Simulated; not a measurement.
# How well the gap of ZnSe (Stilleite) can be computed

The study climbs from cheap functionals to G0W0 on ZnSe (Stilleite) and then asks what each convergence step is worth.

Calculated with an electronic-structure code; density functionals, hybrids, G0W0, plane waves, PAW.

**The experiments to reproduce.**

- Gap 2.695 ± 0.003 eV: excitonic gap from free-exciton PL, not corrected for exciton binding; photoluminescence; 300 K; bulk crystal (Bridgman-grown crystal, polished and etched) (“Alloy Disordering Effects on the Thermal Conductivity and Energy Gap Temperature Dependence of Cd1−xZnxSe Ternary Crystals Grown by the Bridgman Method”, 2023, pmc:10253836).

This is a report of a sequence of runs, with most program output left out.

In doubt: masses and optical values from hybrid runs of this build are listed as unsure (step 14), which bears on the screening that GW takes from such a start.

## 1. The structure

It takes space group F-43m (No. 216, cubic). Conventional cell: a = 5.668 Å, b = 5.668 Å, c = 5.668 Å, α = 90.00°, β = 90.00°, γ = 90.00°. Nearest to Zn lie 4 Se at 2.45 Å. Nearest to Se lie 4 Zn at 2.45 Å. Farther neighbours and most contacts between anions are not listed.

The cell and positions come from the Crystallography Open Database and are kept as given unless a step says otherwise. The default PAW set here is soft_1. Its files were made with PBE; for other functionals the partial waves and projectors stay those of PBE.

## 2. PBE bands

Levels along a band path, at the cheap level, show where the edges lie and whether the meshes to come will hold them.

This step: DFT, PBE, plane waves, PAW.

The input, input.yaml:

```yaml
crystal:
  lattice:
    - [0.0, 2.8338, 2.8338]
    - [2.8338, 0.0, 2.8338]
    - [2.8338, 2.8338, 0.0]
  atoms:
    - { symbol: Zn, position: [0.0, 0.0, 0.0] }
    - { symbol: Se, position: [0.25, 0.25, 0.25] }
kpoints:
  mp_grid: { grid: [8, 8, 8] }
  band_path:
    path:
      - [[0.0, 0.0, 0.0], [-0.5, -0.5, 0.0], [-0.375, -0.375, 0.25]]
      - [[-0.375, 0.0, 0.375], [0.0, 0.0, 0.0], [0.0, 0.0, 0.5], [-0.5, -0.25, 0.25], [-0.5, -0.5, 0.0]]
    npoints: 10
hamiltonian:
  xc: pbe
  pseudopotentials: { kind: paw, paw: { folder: "./paw" } }
scf:
  occupations: { method: fermi_dirac, width: 0.02 }
  n_extra_bands: 4
output:
  eigenvalues: true
  write_density: true
  write_potential: true
  elf: true
  volumetric_format: npy
```

The run is started by

```bash
$ dft run input.yaml --threads 3 --pin off --max-ram 92160MiB --backend cuda --events-out ev --progress --plain --runs-dir out --devices 1 --max-vram 13GiB
```

It took 16 s on 1 × NVIDIA H100 80GB HBM3 (shared by 6 runs) with 3 threads of AMD EPYC 7R13 (Zen 3), shared host; peak memory 0.91 GiB.

This step gave:

| Item | Value |
| --- | --- |
| filled bands | 14 |
| gap | 1.285 eV |
| valence top at | Γ |
| conduction bottom at | Γ |
| least direct gap | 1.285 eV |

The gap is direct, at Γ.

Electronic bands along the path, in eV, zero at the top of the highest nominally filled band:

```
    point  band 11  band 12  band 13  band 14  band 15  band 16  band 17  band 18
        Γ    -6.17     0.00     0.00     0.00     1.28     5.81     5.81     5.81
  halfway    -6.15    -2.88    -1.25    -1.25     3.92     4.03     8.03     8.03
        X    -5.99    -4.75    -2.19    -2.19     2.99     3.46    10.72    11.25
  halfway    -5.96    -4.74    -2.56    -2.08     3.26     4.06     9.95    10.50
        U    -5.91    -4.72    -3.09    -1.79     3.59     5.60     9.04     9.27
jump to K    -5.91    -4.72    -3.09    -1.79     3.59     5.60     9.04     9.27
  halfway    -6.15    -3.33    -1.74    -0.50     3.79     5.96     6.66     6.69
        Γ    -6.17     0.00     0.00     0.00     1.28     5.81     5.81     5.81
  halfway    -6.17    -3.04    -0.48    -0.48     2.74     6.44     6.44     6.56
        L    -6.01    -5.23    -0.87    -0.87     2.54     6.39     6.39     8.57
  halfway    -5.96    -4.89    -2.41    -1.46     4.23     5.55     7.41     8.67
        W    -5.87    -4.68    -2.76    -2.66     5.48     5.54     6.97     7.71
  halfway    -5.93    -4.72    -2.48    -2.44     3.88     4.29     9.21     9.30
        X    -5.99    -4.75    -2.19    -2.19     2.99     3.46    10.72    11.25
```

Valence density in the ac plane of a cell with a along [110], b along [-110] and c along [001] of the cube at fractional y = 0.000, with atoms of Zn and Se within 0.2 Å of it. It is the smooth field of the valence electrons, not physical close to the nuclei.

Ten steps, logarithmic in the rise over the least value, from '0' (0 e/Å³) to '9' (46 e/Å³), each cell a mean:
```
7411111113674111111136
3211222111232112221112
1112476211111124762111
0012698310000126983100
0001476210000014762100
0001222100000012221000
0000111000000001110000
0000000000000000000000
0000000000000000000000
0000000000000000000000
0000000000000000000000
0000000000000000000000
1100000000111000000001
5310000002453100000024
9510000013895100000138
```
Columns run along a (8.0 Å), rows up along c (5.7 Å), edges of the conventional cell, whose origin can differ from the input's. Atoms in or near the plane, at fractional coordinates: Zn at (0.50, 0.00), Zn at (0.00, 0.00), Se at (0.75, 0.75), Se at (0.25, 0.75).

Electrostatic potential energy in the ac plane of a cell with a along [110], b along [-110] and c along [001] of the cube at fractional y = 0.000, with atoms of Zn and Se within 0.2 Å of it. With pseudopotentials it is smooth inside the atoms' cores, unlike the true potential.

Ten even steps from '0' (-49 eV) to '9' (11 eV), each cell a mean:
```
0168988983001689889830
3588766786335887667863
8887788688888877886888
9986899679999868996799
9997798689999977986899
9998666799999986667999
9999988999999999889999
9999999999999999999999
9999999999999999999999
9999999999999999999999
9999999999999999999999
9999999999999999999999
6799999998667999999986
1379999985113799999851
0069999982000699999820
```
Columns run along a (8.0 Å; values clipped at the 3rd and 97th percentile), rows up along c (5.7 Å), edges of the conventional cell, whose origin can differ from the input's. Atoms in or near the plane, at fractional coordinates: Zn at (0.50, 0.00), Zn at (0.00, 0.00), Se at (0.75, 0.75), Se at (0.25, 0.75).

## 3. LDA

Another semilocal functional, at almost no cost, to see the spread among them.

This step: DFT, LDA, plane waves, PAW.

The input, input.yaml:

```yaml
crystal:
  lattice:
    - [0.0, 2.8338, 2.8338]
    - [2.8338, 0.0, 2.8338]
    - [2.8338, 2.8338, 0.0]
  atoms:
    - { symbol: Zn, position: [0.0, 0.0, 0.0] }
    - { symbol: Se, position: [0.25, 0.25, 0.25] }
kpoints:
  mp_grid: { grid: [8, 8, 8] }
  band_path:
    path:
      - [0.0, 0.0, 0.0]
      - [-0.5, -0.5, 0.0]
      - [-0.375, -0.375, 0.25]
      - [-0.375, 0.0, 0.375]
      - [0.0, 0.0, 0.5]
      - [-0.5, -0.25, 0.25]
    npoints: 1
hamiltonian:
  xc: lda
  pseudopotentials: { kind: paw, paw: { folder: "./paw" } }
scf:
  occupations: { method: fixed }
  n_extra_bands: 4
output:
  eigenvalues: true
```

It took 11 s on 1 × NVIDIA H100 80GB HBM3 (shared by 6 runs) with 3 threads; peak memory 0.88 GiB.

Numbers from this step:

| Item | Value |
| --- | --- |
| gap | 1.029 eV |
| valence top at | Γ |
| conduction bottom at | Γ |
| least direct gap | 1.029 eV |

The gap stands −0.26 eV against PBE.

## 4. PBE+SOC

The many-body steps leave out spin-orbit coupling, so its effect is taken from a two-component run, with twice the bands.

This step: DFT, PBE with spin-orbit coupling, plane waves, PAW.

input.yaml, the sections that differ from step 3:

```yaml
hamiltonian:
  xc: pbe
  pseudopotentials: { kind: paw_fr, paw: { folder: "./paw" } }
scf:
  occupations: { method: fermi_dirac, width: 0.02 }
  n_extra_bands: 8
magnetization:
  noncollinear: true
  spin_orbit: true
# crystal, kpoints, output: as in step 3
```

It took 16 s on 1 × NVIDIA H100 80GB HBM3 (shared by 6 runs) with 3 threads; peak memory 1 GiB; 13 s of CPU time.

Numbers from this step:

```yaml
gap: 1.160 eV
valence_top_at: Γ
conduction_bottom_at: Γ
least_direct_gap: 1.160 eV
```

The gap stands −0.12 eV against PBE.

## 5. r2SCAN

The meta-GGA depends on the orbitals through the kinetic-energy density, which usually opens the gap somewhat.

This step: DFT, r2SCAN, plane waves, PAW.

input.yaml, the sections that differ from step 4:

```yaml
hamiltonian:
  xc: r2scan
  pseudopotentials: { kind: paw, paw: { folder: "./paw" } }
scf:
  occupations: { method: fixed }
  n_extra_bands: 4
# crystal, kpoints, output: as in step 4
# magnetization: removed
```

Run time: 13 s. Hardware: 1 × NVIDIA H100 80GB HBM3 (shared by 6 runs) with 3 threads; peak memory 0.92 GiB; 3.5 s of CPU time.

Numbers from this step:

| Property | Result |
| --- | --- |
| gap | 1.859 eV |
| valence top at | Γ |
| conduction bottom at | Γ |
| least direct gap | 1.859 eV |

The gap stands +0.57 eV against PBE.

## 6. HSE06

The screened hybrid is the usual rung above semilocal functionals: a quarter of exact exchange, cut off beyond a few ångström.

This step: DFT, HSE06, plane waves, PAW.

input.yaml, as its differences from that of step 5:

```diff
@@ -9,3 +9,3 @@
 kpoints:
-  mp_grid: { grid: [8, 8, 8] }
+  mp_grid: { grid: [4, 4, 4] }
   band_path:
@@ -20,3 +20,3 @@
 hamiltonian:
-  xc: r2scan
+  xc: hse06
   pseudopotentials: { kind: paw, paw: { folder: "./paw" } }
```

Wall time 25 s (1 × NVIDIA H100 80GB HBM3 (shared by 6 runs) with 3 threads); peak memory 1 GiB.

Numbers from this step:

```yaml
gap: 2.434 eV
valence_top_at: Γ
conduction_bottom_at: Γ
least_direct_gap: 2.434 eV
```

The gap stands +1.15 eV against PBE.

## 7. PBE0

PBE0 differs from HSE06 by long-range exchange, so the pair shows what that tail is worth.

This step: DFT, PBE0, plane waves, PAW.

input.yaml, as its differences from that of step 6:

```diff
@@ -20,3 +20,3 @@
 hamiltonian:
-  xc: hse06
+  xc: pbe0
   pseudopotentials: { kind: paw, paw: { folder: "./paw" } }
```

Elapsed: 21 s, on 1 × NVIDIA H100 80GB HBM3 (shared by 6 runs) with 3 threads; peak memory 1 GiB; 11 s of CPU time.

Numbers from this step:

| Item | Value |
| --- | --- |
| gap | 3.097 eV |
| valence top at | Γ |
| conduction bottom at | Γ |
| least direct gap | 3.097 eV |

The gap stands +1.81 eV against PBE.

## 8. DDH-PBE0

Here the share of exact exchange is set once to one over ε∞ of the semilocal ground state, the screening that GW applies at long range.

This step: DFT, dielectric-dependent PBE0 (fraction 1/eps_inf of PBE), plane waves, PAW.

input.yaml, the sections that differ from step 7:

```yaml
crystal:
  lattice:
    - [0.0, 2.8338, 2.8338]
    - [2.8338, 0.0, 2.8338]
    - [2.8338, 2.8338, 0.0]
  atoms:
    - { symbol: Zn, position: [0.0, 0.0, 0.0] }
    - { symbol: Se, position: [0.25, 0.25, 0.25] }
  host: atoms
hamiltonian:
  xc:
    exchange: pbe
    correlation: pbe
    exx: { coeff: inverse_dielectric }
  pseudopotentials: { kind: paw, paw: { folder: "./paw" } }
output:
  eigenvalues: true
  write_density: true
  write_potential: true
  elf: true
  volumetric_format: npy
# kpoints, scf: as in step 7
```

Run time: 38 s. Hardware: 1 × NVIDIA H100 80GB HBM3 (shared by 6 runs) with 3 threads; peak memory 1.1 GiB; 20 s of CPU time.

This step gave:

```
gap                     : 2.264 eV
valence top at          : Γ
conduction bottom at    : Γ
least direct gap        : 2.264 eV
exact-exchange fraction : 0.1379
```

The gap stands +0.98 eV against PBE; the share of exchange is 0.138, one over an ε∞ of 7.3.

## 9. Dielectric tensor

ε∞ sets how strongly the crystal screens. Perturbation theory gives it with local fields and without a sum over empty bands.

This step: dielectric response by perturbation theory, PBE, plane waves, PAW.

The input, input.yaml:

```yaml
crystal:
  lattice:
    - [0.0, 2.8338, 2.8338]
    - [2.8338, 0.0, 2.8338]
    - [2.8338, 2.8338, 0.0]
  atoms:
    - { symbol: Zn, position: [0.0, 0.0, 0.0] }
    - { symbol: Se, position: [0.25, 0.25, 0.25] }
kpoints:
  mp_grid: { grid: [6, 6, 6] }
hamiltonian:
  xc: pbe
  pseudopotentials: { kind: paw, paw: { folder: "./paw" } }
scf:
  occupations: { method: fixed }
dielectric: {}
```

Wall time 34 s (1 × NVIDIA H100 80GB HBM3 (shared by 6 runs) with 3 threads); peak memory 1.2 GiB; 19 s of CPU time.

Numbers from this step:

| Property | Result |
| --- | --- |
| stated error of ε∞ | 0.02 |

One over ε∞ averages 0.14, under the quarter of exact exchange in PBE0, which by this rule of thumb may open the gap too far.

High-frequency dielectric tensor:

```
7.25 0.00 0.00
0.00 7.25 0.00
0.00 0.00 7.25
```

## 10. G0W0, 6×6×6 mesh, 48 empty bands, screening to 60 eV

Now the one-shot GW correction: screening in the RPA, then the self-energy of the levels asked for.

This step: G0W0 on PBE, plane waves, PAW.

input.yaml, as its differences from that of step 9:

```diff
@@ -15,2 +15,7 @@
   occupations: { method: fixed }
-dielectric: {}
+gw:
+  n_empty_bands: 48
+  ecut_chi: 60
+  qp_bands: [v2, c2]
+  qp_kpoints: band_edges
+  screening: { model: contour_deformation }
```

Elapsed: 20 s, on 1 × NVIDIA H100 80GB HBM3 (shared by 6 runs) with 3 threads; peak memory 1 GiB; 7.8 s of CPU time.

Numbers from this step:

```yaml
bands_summed: 62
rpa_eps_infinity_on_this_mesh_eigenvalues: 8.525, 8.525, 8.525
plane_waves_in_the_screening_matrix: 59
g0w0_gap_on_the_mesh: 2.434 eV
k_of_the_valence_top: 0, 0, 0
k_of_the_conduction_bottom: 0, 0, 0
starting_gap_on_the_mesh: 1.283 eV
least_direct_g0w0_gap_on_the_computed_points: 2.434 eV
```

The gap on the mesh goes from 1.28 eV to 2.43 eV, a correction of +1.15 eV. Between the two edge states, bare exchange in place of the xc potential would open the gap by 6.94 eV, and correlation takes back 5.79 eV.

## 11. G0W0, 6×6×6 mesh, 135 empty bands, screening to 120 eV

Bands and screening cutoff are moved together, since each hides the error of the other.

input.yaml, as its differences from that of step 10:

```diff
@@ -16,4 +16,4 @@
 gw:
-  n_empty_bands: 48
-  ecut_chi: 60
+  n_empty_bands: 135
+  ecut_chi: 120
   qp_bands: [v2, c2]
```

Wall time 30 s (1 × NVIDIA H100 80GB HBM3 (shared by 6 runs) with 3 threads); peak memory 1.2 GiB; 22 s of CPU time.

Numbers from this step:

```yaml
bands_summed: 149
rpa_eps_infinity_on_this_mesh_eigenvalues: 8.530, 8.530, 8.530
plane_waves_in_the_screening_matrix: 137
g0w0_gap_on_the_mesh: 2.391 eV
k_of_the_valence_top: 0, 0, 0
k_of_the_conduction_bottom: 0, 0, 0
starting_gap_on_the_mesh: 1.283 eV
least_direct_g0w0_gap_on_the_computed_points: 2.391 eV
```

Against the run with 6×6×6 mesh, 48 empty bands, screening to 60 eV, the gap moves by −0.04 eV.

## 12. G0W0, 6×6×6 mesh, 292 empty bands, screening to 200 eV

input.yaml, as its differences from that of step 11:

```diff
@@ -16,4 +16,4 @@
 gw:
-  n_empty_bands: 135
-  ecut_chi: 120
+  n_empty_bands: 292
+  ecut_chi: 200.0
   qp_bands: [v2, c2]
```

It took 31 s on 1 × NVIDIA H100 80GB HBM3 (shared by 6 runs) with 3 threads; peak memory 1.4 GiB.

Numbers from this step:

| Property | Result |
| --- | --- |
| bands summed | 306 |
| RPA ε∞ on this mesh (eigenvalues) | 8.530, 8.530, 8.530 |
| plane waves in the screening matrix | 283 |
| q-points in the mesh | 216 |
| G0W0 gap on the mesh | 2.365 eV |
| k of the valence top | 0, 0, 0 |
| k of the conduction bottom | 0, 0, 0 |
| starting gap on the mesh | 1.283 eV |
| Z at the valence top | 0.7630 |
| Z at the conduction bottom | 0.7915 |
| least direct G0W0 gap on the computed points | 2.365 eV |

Against the run with 6×6×6 mesh, 135 empty bands, screening to 120 eV, the gap moves by −0.03 eV.

Limits: finite bands, cutoff and mesh; no spin-orbit coupling. v1 is the top filled band, c1 the lowest empty one. The levels before and after the correction (eV, zero at the valence-band top of each column):

```
           conduction bottom  valence top
Kohn-Sham               1.28         0.00
     G0W0               2.37         0.00
```

```
             level  occupation  energy (eV)
Kohn-Sham  Γ v2-v1           2        0.000
Kohn-Sham     Γ c1           0        1.283
Kohn-Sham     Γ c2           0        5.806
     G0W0  Γ v2-v1           2        0.000
     G0W0     Γ c1           0        2.365
     G0W0     Γ c2           0        6.904
```

The parts of the quasiparticle energy at the two band edges (eV; QP = start + Σx + Σc − Vxc):

```
      run               edge  start      Σx     Σc     Vxc     Z    QP
 62 bands        valence top   6.54  -21.81   2.41  -18.89  0.77  6.03
 62 bands  conduction bottom   7.83   -9.81  -3.38  -13.83  0.79  8.47
149 bands        valence top   6.54  -21.81   2.16  -18.89  0.76  5.79
149 bands  conduction bottom   7.83   -9.81  -3.67  -13.83  0.79  8.18
306 bands        valence top   6.54  -21.81   2.03  -18.89  0.76  5.66
306 bands  conduction bottom   7.83   -9.81  -3.83  -13.83  0.79  8.02
```

## 13. G0W0@PBE, 4×4×4 mesh, 135 empty bands, screening to 120 eV

Only the mesh changes. It samples the long-range screening, which converges on its own terms. Bands and cutoff differ from the step before, so it is read against an earlier run that matches them.

input.yaml, as its differences from that of step 12:

```diff
@@ -9,3 +9,3 @@
 kpoints:
-  mp_grid: { grid: [6, 6, 6] }
+  mp_grid: { grid: [4, 4, 4] }
 hamiltonian:
@@ -16,4 +16,4 @@
 gw:
-  n_empty_bands: 292
-  ecut_chi: 200.0
+  n_empty_bands: 135
+  ecut_chi: 120
   qp_bands: [v2, c2]
```

The job ended after 19 s (1 × NVIDIA H100 80GB HBM3 (shared by 6 runs) with 3 threads; peak memory 1.1 GiB).

Numbers from this step:

| Property | Result |
| --- | --- |
| bands summed | 149 |
| RPA ε∞ on this mesh (eigenvalues) | 13.66, 13.66, 13.66 |
| plane waves in the screening matrix | 137 |
| G0W0 gap on the mesh | 2.308 eV |
| k of the valence top | 0, 0, 0 |
| k of the conduction bottom | 0, 0, 0 |
| starting gap on the mesh | 1.272 eV |
| least direct G0W0 gap on the computed points | 2.308 eV |

Against the run with 6×6×6 mesh, 135 empty bands, screening to 120 eV, the gap moves by −0.08 eV.

## 14. G0W0@HSE06, 6×6×6 mesh, 135 empty bands, screening to 120 eV

The same correction from a different start measures what one shot leaves open.

This step: G0W0 on HSE06, plane waves, PAW.

input.yaml, as its differences from that of step 13:

```diff
@@ -9,5 +9,5 @@
 kpoints:
-  mp_grid: { grid: [4, 4, 4] }
+  mp_grid: { grid: [6, 6, 6] }
 hamiltonian:
-  xc: pbe
+  xc: hse06
   pseudopotentials: { kind: paw, paw: { folder: "./paw" } }
```

Elapsed: 34 s, on 1 × NVIDIA H100 80GB HBM3 (shared by 6 runs) with 3 threads; peak memory 1.4 GiB.

Numbers from this step:

* bands summed: 149
* RPA ε∞ on this mesh (eigenvalues): 5.499, 5.499, 5.499
* plane waves in the screening matrix: 137
* G0W0 gap on the mesh: 2.961 eV
* k of the valence top: 0, 0, 0
* k of the conduction bottom: 0, 0, 0
* starting gap on the mesh: 2.413 eV
* least direct G0W0 gap on the computed points: 2.961 eV

Against the run with 6×6×6 mesh, 135 empty bands, screening to 120 eV on PBE, the gap moves by +0.57 eV, while the start moved by +1.13 eV.

(Part 1 of 2 ends here.)

[Paths, hosts, dates, memory and timing lines, banners, echoed tables and standing remarks are left out of the program output.]

[Logs are printed without paths, hosts, clocks, repeated set-up lines and the standing remarks that a program may print on its own settings, such as how far it seeks lower states.]

[Runs of the session that timed out or met a known fault of the program may be left out.]

[Cells called generated may have been cut or substituted from an entry of the Crystallography Open Database or the Materials Project.]

[Hosts, paths, dates, database ids (printed as entryN), source tags and the programs' standing remarks are cut or masked in the printed files.]
